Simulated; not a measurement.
# SnSe2 (layers cut from the bulk crystal): band gap by G0W0 on HSE06

How far does one-shot GW move the HSE06 gap of SnSe2 (layers cut from the bulk crystal)?

Calculated with the unnamed code; HSE06, then G0W0 on it, plane waves, PAW.

## (1) Starting point

The cell holds 6 atoms: 4 Se and 2 Sn. Its edges and angles: a = 3.837 Å, b = 3.837 Å, c = 41.600 Å, α = 90.0°, β = 90.0°, γ = 120.0°. It derives from SnSe2. Regions: layer 1, 3 atoms (2 Se and 1 Sn); layer 2, 3 atoms (2 Se and 1 Sn). Vacuum lies along c.

The structure was relaxed with PBE-D3(BJ). The runs that relaxed it are not among those shown. The Coulomb interaction is cut off across the vacuum.

## (2) HSE06 levels on the mesh and at the corners of the zone

The screened hybrid is the usual rung above semilocal functionals: a quarter of exact exchange, cut off beyond a few ångström.

This step: DFT, HSE06, plane waves, PAW; PAW set soft_1.

Input file input.yaml:

```yaml
crystal:
  lattice:
    - [3.8365779286, 0.0, 0.0]
    - [-1.9182889643, 3.3225739498, 0.0]
    - [0.0, 0.0, 41.6]
  atoms:
    - { symbol: Se, position: [0.3333333333, 0.6666666667, 0.3897155451] }
    - { symbol: Sn, position: [0.0, 0.0, 0.4280343979] }
    - { symbol: Se, position: [0.6666666667, 0.3333333333, 0.4663695837] }
    - { symbol: Se, position: [0.3333333333, 0.6666666667, 0.5336304163] }
    - { symbol: Sn, position: [0.0, 0.0, 0.5719656021] }
    - { symbol: Se, position: [0.6666666667, 0.3333333333, 0.6102844549] }
  periodic: [true, true, false]
kpoints:
  mp_grid: { grid: [6, 6, 1] }
  band_path:
    path:
      - [0.0, 0.0, 0.0]
      - [0.5, 0.0, 0.0]
      - [0.3333333333, 0.3333333333, 0.0]
      - [0.15, 0.0, 0.0]
    npoints: 1
hamiltonian:
  xc: hse06
  pseudopotentials: { kind: paw, paw: { folder: soft_1 } }
scf:
  occupations: { method: fixed }
  n_extra_bands: 6
output:
  eigenvalues: true
```

Started as:

```bash
dft run input.yaml --threads 2 --pin off --max-ram 92160MiB --backend cuda --events-out ev --progress --plain --runs-dir out --devices 1 --max-vram 13GiB
```

Numbers of over 12 decimals in the logs are rounded to 6 here.

What it wrote:

```text
scf.n_extra_bands = 6 over 46 filled bands (N_el = 92.0): the run solves 52 bands
GPUs: using 1 of 1 available (devices: 1).
Engine: dft, x86_64-unknown-linux-gnu
Pseudopotentials: kind: paw
Pseudopotential: Se, paw, valence charge 16, recommended cutoff 420 eV (normal), soft_1/Se.paw
Pseudopotential: Sn, paw, valence charge 14, recommended cutoff 420 eV (normal), soft_1/Sn.paw
Functional definition: HSE06
  parameter a = 0.25
  parameter omega = 0.11/bohr
  exchange = pbe_x - a*pbe_x_sr(omega) + a*exact_x_sr(omega)
  correlation = pbe_c
davidson cushion auto → on  (no smearing: the cushion is to keep the highest requested band from converging to the state above it; pin scf.eigensolver.cushion to override)
device memory: the entry about to start is reckoned to put 3.3 GiB on a device that reports 60.7 GiB free (of which the cap on the GPU budget leaves the run 13.0 GiB)
GPU FFT provider: cuFFT
GPU libraries: cuBLAS 13.8.2, cuFFT 12.4.0, cuSOLVER 12.3.4
Crystal: 6 atoms, lattice volume = 530.288 Å³
Basis set: ecut = 420 eV, 10375 PW (Γ)
Bands: 52, of which v1, the nominal top of the filled ones, is band 46 counted from 1 (45 counted from 0)
Symmetry: 12 space group operations
Space group: P-3m1 (ITA 164), of the structure as read, at distance tolerance 8.1e-5 Å
k-points: 7 of 36
Non-local potential: Se, projectors of the file, l = 0: 2, l = 1: 2, l = 2: 3, l = 3: 1
Non-local potential: Sn, projectors of the file, l = 0: 2, l = 1: 2, l = 2: 2, l = 3: 1
PAW form: soft (Blöchl's): semilocal exchange-correlation on the pseudo side does not see the compensation charge
PAW frozen core: Se, regenerated for the run's functional, and the local potential with it (the file was generated under x = pbe(κ = 0.804, μ = 0.219515), c = pbe(β = 0.066725))
PAW frozen core: Sn, regenerated for the run's functional, and the local potential with it (the file was generated under x = pbe(κ = 0.804, μ = 0.219515), c = pbe(β = 0.066725))
PAW one-centre angular grid: Se, 590 points (default); XC on 64 Gauss nodes
PAW one-centre angular grid: Sn, 590 points (default); XC on 64 Gauss nodes
Initial density: superposition of atomic densities (neutral atoms: chi_scale 0, normalization atom)
Initial wavefunctions: pseudopotential atomic-orbital guess
GPU buffer pool allocated for 209952 grid points (all kernels)
GPU transforms: local potential and band sums: pruned to the plane-wave sphere, on 25×25×288
Functional: x = pbe(κ = 0.804, μ = 0.219515), c = pbe(β = 0.066725), warm-up for x = pbe(κ = 0.804, μ = 0.219515) + 0.25 (exact − pbe) at short range (hse, ω = 0.207870 Å⁻¹), c = pbe(β = 0.066725); HSE06 as pw.x's `hse` composes it (authors' and Libxc's form: `xc: wpbeh`)
iter 1 solved again at ethr=2.43e-3 eV; its pass at ethr=1.00e-1 eV (dr2=2.23e0 eV) is discarded
SCF iter   1: F=—  HF=-33927.387296 eV  |F-HF|=—  |Δ(HF+E_count)|=         —  Δρ=1.60e-2  dr2=2.01e0  ethr=2.43e-3  ⟨swp⟩=6.0  Hψ=2020  notcnv=0
preconditioner: auto → none  [insulator: Δε(μ)=0.966 eV  Ē_g=14.690 eV  n_scr=92 (ndim 8)  ℏωp=11.6 eV  f_vac=0.695]
SCF iter   2: F=—  HF=-33926.991197 eV  |F-HF|=—  |Δ(HF+E_count)|=   3.96e-1  Δρ=7.62e-3  dr2=5.48e-1  ethr=2.19e-3  ⟨swp⟩=4.0  Hψ=970  notcnv=0
SCF iter   3: F=—  HF=-33926.901962 eV  |F-HF|=—  |Δ(HF+E_count)|=   8.92e-2  Δρ=4.16e-3  dr2=1.31e-1  ethr=5.95e-4  ⟨swp⟩=4.0  Hψ=937  notcnv=0
SCF iter   4: F=—  HF=-33926.901335 eV  |F-HF|=—  |Δ(HF+E_count)|=   6.27e-4  Δρ=2.30e-3  dr2=1.38e-1  ethr=1.42e-4  ⟨swp⟩=4.0  Hψ=878  notcnv=0
SCF iter   5: F=—  HF=-33926.895867 eV  |F-HF|=—  |Δ(HF+E_count)|=   5.47e-3  Δρ=1.47e-3  dr2=7.82e-2  ethr=1.42e-4  ⟨swp⟩=4.1  Hψ=873  notcnv=0
SCF iter   6: F=—  HF=-33926.890860 eV  |F-HF|=—  |Δ(HF+E_count)|=   5.01e-3  Δρ=7.94e-4  dr2=2.23e-2  ethr=8.50e-5  ⟨swp⟩=2.0  Hψ=805  notcnv=0
iter 7 solved again at ethr=1.58e-6 eV; its pass at ethr=2.42e-5 eV (dr2=1.45e-3 eV) is discarded
SCF iter   7: F=—  HF=-33926.889206 eV  |F-HF|=—  |Δ(HF+E_count)|=   1.65e-3  Δρ=2.37e-4  dr2=1.40e-3  ethr=1.58e-6  ⟨swp⟩=3.6  Hψ=1680  notcnv=0
SCF iter   8: F=-33926.889086 eV  HF=-33926.889107 eV  |F-HF|=2.09e-5  |Δ(HF+E_count)|=   9.86e-5  Δρ=6.04e-5  dr2=2.56e-5  ethr=1.53e-6  ⟨swp⟩=3.9  Hψ=838  notcnv=0
SCF 1 stopped early in 8 iterations: F = -33926.889086 eV  dr2 = 2.56e-5
  greatest PAW one-centre occupation: 1.000 electrons in one spin orbital (limit 2), on the Se atom at site 3 (counted from 0), in its partial waves of l = 2
device memory: the entry about to start is reckoned to put 4.2 GiB (of the 4.3 GiB reckoned in all, the device holds 0.1 GiB already) on a device that reports 58.9 GiB free (of which the cap on the GPU budget leaves the run 12.9 GiB)
GPU FFT provider: cuFFT
GPU libraries: cuBLAS 13.8.2, cuFFT 12.4.0, cuSOLVER 12.3.4
Initial density: handed on by an earlier stage of this run
Initial wavefunctions: those handed on with the density
GPU buffer pool allocated for 209952 grid points (all kernels)
GPU transforms: local potential and band sums: pruned to the plane-wave sphere, on 25×25×288
Functional: x = pbe(κ = 0.804, μ = 0.219515) + 0.25 (exact − pbe) at short range (hse, ω = 0.207870 Å⁻¹), c = pbe(β = 0.066725); HSE06 as pw.x's `hse` composes it (authors' and Libxc's form: `xc: wpbeh`)
Exchange kernel: α = 0.2500, screened, ω = 0.2079 Å⁻¹, Wigner–Seitz truncation, v(0) = 1046.6563 eV·Å³, q-mesh 6×6×1, nearest image of the exchange supercell L = 23.02 Å, pair-density grid 15×15×180, without the augmentation charges, whose exchange is taken in its separable form by FFT convolution over the k-point mesh (sized by the pseudopotential files, 24×24×288 at the most), smooth part of the exact exchange by density-matrix convolution in up to 9.35 GiB of GPU memory as planned if the GPU has room (build and FFT work areas not counted)
Frozen-core exchange: fock
[...]
preconditioner: auto → none  [insulator: Δε(μ)=1.272 eV  Ē_g=10.093 eV  n_scr=92 (ndim 8)  ℏωp=9.1 eV  f_vac=0.698]
SCF iter   2: F=—  HF=-33941.085518 eV  |F-HF|=—  |Δ(HF+E_count)|=   2.62e-2  Δρ=8.69e-4  dr2=9.77e-3  ethr=2.78e-7  ⟨swp⟩=6.0  Hψ=1567  notcnv=0
SCF iter   3: F=—  HF=-33941.084222 eV  |F-HF|=—  |Δ(HF+E_count)|=   1.30e-3  Δρ=2.25e-4  dr2=2.85e-3  ethr=2.78e-7  ⟨swp⟩=5.0  Hψ=1279  notcnv=0
SCF iter   4: F=—  HF=-33941.109038 eV  |F-HF|=—  |Δ(HF+E_count)|=   2.48e-2  Δρ=3.87e-4  dr2=6.45e-4  ethr=1.74e-7  ⟨swp⟩=5.9  Hψ=1601  notcnv=0
SCF iter   5: F=—  HF=-33941.108796 eV  |F-HF|=—  |Δ(HF+E_count)|=   2.42e-4  Δρ=3.01e-5  dr2=7.13e-5  ethr=1.74e-7  ⟨swp⟩=3.6  Hψ=1169  notcnv=0
SCF iter   6: F=-33941.109245 eV  HF=-33941.109258 eV  |F-HF|=1.34e-5  |Δ(HF+E_count)|=   4.62e-4  Δρ=6.17e-5  dr2=2.24e-5  ethr=1.12e-8  ⟨swp⟩=5.7  Hψ=1427  notcnv=0
SCF 2 stopped early in 6 iterations: F = -33941.109245 eV  dr2 = 2.24e-5
hybrid outer 1: dexx = +2.868e-2 eV, tail = 3.56e-4 eV
GPU FFT provider: cuFFT
GPU libraries: cuBLAS 13.8.2, cuFFT 12.4.0, cuSOLVER 12.3.4
GPU buffer pool allocated for 209952 grid points (all kernels)
GPU transforms: local potential and band sums: pruned to the plane-wave sphere, on 25×25×288
Exchange kernel: α = 0.2500, screened, ω = 0.2079 Å⁻¹, Wigner–Seitz truncation, v(0) = 1046.6563 eV·Å³, q-mesh 6×6×1, nearest image of the exchange supercell L = 23.02 Å, pair-density grid 15×15×180, without the augmentation charges, whose exchange is taken in its separable form by FFT convolution over the k-point mesh (sized by the pseudopotential files, 24×24×288 at the most), smooth part of the exact exchange by density-matrix convolution in up to 9.35 GiB of GPU memory as planned if the GPU has room (build and FFT work areas not counted)
Frozen-core exchange: fock
SCF iter   1: F=—  HF=-33941.109272 eV  |F-HF|=—  |Δ(HF+E_count)|=         —  Δρ=2.93e-5  dr2=4.45e-6  ethr=1.93e-6  ⟨swp⟩=3.0  Hψ=817  notcnv=0
preconditioner: auto → none  [insulator: Δε(μ)=1.289 eV  Ē_g=10.094 eV  n_scr=92 (ndim 8)  ℏωp=9.1 eV  f_vac=0.699]
SCF iter   2: F=—  HF=-33941.109283 eV  |F-HF|=—  |Δ(HF+E_count)|=   1.06e-5  Δρ=2.42e-5  dr2=4.20e-6  ethr=3.97e-9  ⟨swp⟩=5.3  Hψ=1512  notcnv=0  defer=1
iter 3 solved again at ethr=2.03e-10 eV; its pass at ethr=3.97e-9 eV (dr2=1.86e-7 eV) is discarded
SCF iter   3: F=—  HF=-33941.109282 eV  |F-HF|=—  |Δ(HF+E_count)|=   1.18e-6  Δρ=9.02e-6  dr2=2.28e-7  ethr=2.03e-10  ⟨swp⟩=3.0  Hψ=1730  notcnv=0
SCF iter   4: F=-33941.109282 eV  HF=-33941.109282 eV  |F-HF|=1.06e-8  |Δ(HF+E_count)|=   1.30e-9  Δρ=8.80e-7  dr2=5.01e-8  ethr=2.02e-10  ⟨swp⟩=3.0  Hψ=907  notcnv=0
SCF 3 converged in 4 iterations: F = -33941.109282 eV  dr2 = 5.01e-8
hybrid outer 2: dexx = +4.496e-6 eV, tail = 2.43e-7 eV, Δε = 3.58e-3 eV (about 1.83e-4 eV left of the loop's levels)
the search or the solves at the SCF's close seem to have found levels that the self-consistency loop had missed (the run counts 1). By its estimate they hold under 1e-12 electrons; where the run keeps them, the occupations were computed again with them
device memory: the entry about to start is reckoned to put 1.7 GiB on a device that reports 58.3 GiB free (of which the cap on the GPU budget leaves the run 13.0 GiB)
NSCF: frozen V_eff on 4 k-points
hybrid SCF converged: 2 outer / 10 inner (+8 warm-up), last move |dexx| = 4.50e-6 eV, tail = 2.43e-7 eV
Stability not checked: this state was not tested for a lower state beside it, because the functional holds exact exchange (a hybrid, or Hartree-Fock), whose exchange loop this test does not read (fock_operator; see scf.lower_state_search)
Free energy (F): -33941.109282 eV
Frozen-core exchange: fock
Harris-Foulkes:  -33941.109282 eV  (|F-HF|=1.06e-8)
Internal energy: -33941.109282 eV  (E = F + TS)
E sigma→0 (E₀):  -33941.109282 eV
Fermi energy:    -6.472651 eV
--- Per-component energies (eV) ---
  E_band       = -3257.466155
  E_kinetic    = 774.605652
  E_local      = -408846.016492  (includes V_loc(G=0)·N_el)
  E_nonlocal   = -1138.164788
  E_hartree    = 204062.277127
  E_xc         = -475.678301
  E_vxc        = -417.910143  (∫ρ·V_xc dr)
  E_exx        = -345.750256  (= α·E_x^exact, valence–valence)
  E_paw        = -17039.003478  (= ΣΔE_a)
  E_vpaw       = -1063.063115  (= ΣTr[D̂ρ^β])
  E_aug_tail   = -0.000919  (compensation charges beyond the density's cutoff)
  E_ewald      = 189070.388306
  E_core_change = -3.766133  (= ΣΔE_core)
  E_smearing   = -0.000000  (= −TS)
  E_closure    = -0.000000  (closes the sum)
  Σ components = -33941.109282   (vs F -33941.109282, Δ=-7.28e-12)
--- Band table (eV; the first three rows and the last of 7) ---
  k-point 0: bands = [... 42 lower, -6.7112, -6.7112, -6.5802, -6.5802, -4.4888, -3.5838, -2.6494, -2.5456, ... 2 higher]
  k-point 1: bands = [... 42 lower, -7.7383, -6.7933, -6.6878, -6.4727, -3.7338, -3.4047, -1.9130, -1.5241, ... 2 higher]
  k-point 2: bands = [... 42 lower, -7.6374, -7.0458, -6.9630, -6.6527, -4.7386, -4.3284, -1.6064, -1.3738, ... 2 higher]
  k-point 6: bands = [... 42 lower, -7.9382, -7.9382, -7.0804, -7.0804, -4.4466, -3.6225, -0.7913, -0.7913, ... 2 higher]
  the weakly bound empty levels are not read free of the cell's end (exact_exchange)
```

The job ended after 49 s (1 × NVIDIA H100 80GB HBM3 (shared by 6 runs) with 2 threads of AMD EPYC 7R13 (Zen 3), shared host; peak memory 1.7 GiB).

This step gave:

| Quantity | Value |
| --- | --- |
| gap | 1.286 eV |
| valence top at | k = (0.150, 0.000, 0.000) |
| conduction bottom at | M |
| least direct gap | 1.590 eV |
| cell height | 41.60 Å |
| thickness between outer atoms | 9.176 Å |
| ionisation potential (top face) | 6.469 eV |
| electron affinity (top face) | 5.183 eV |
| exact-exchange fraction | 0.25 |

The gap is indirect, with the least direct gap 0.30 eV higher.

[end of part 1 of 2]

[Paths, hosts, dates, memory and timing lines, banners, echoed tables and standing remarks are left out of the program output.]

[Logs are printed without paths, hosts, clocks, repeated set-up lines and the standing remarks that a program may print on its own settings, such as how far it seeks lower states.]

[Runs of the session that timed out or met a known fault of the program may be left out.]

[Cells called generated may have been cut or substituted from an entry of the Crystallography Open Database or the Materials Project.]

[Hosts, paths, dates, database ids (printed as entryN), source tags and the programs' standing remarks are cut or masked in the printed files.]
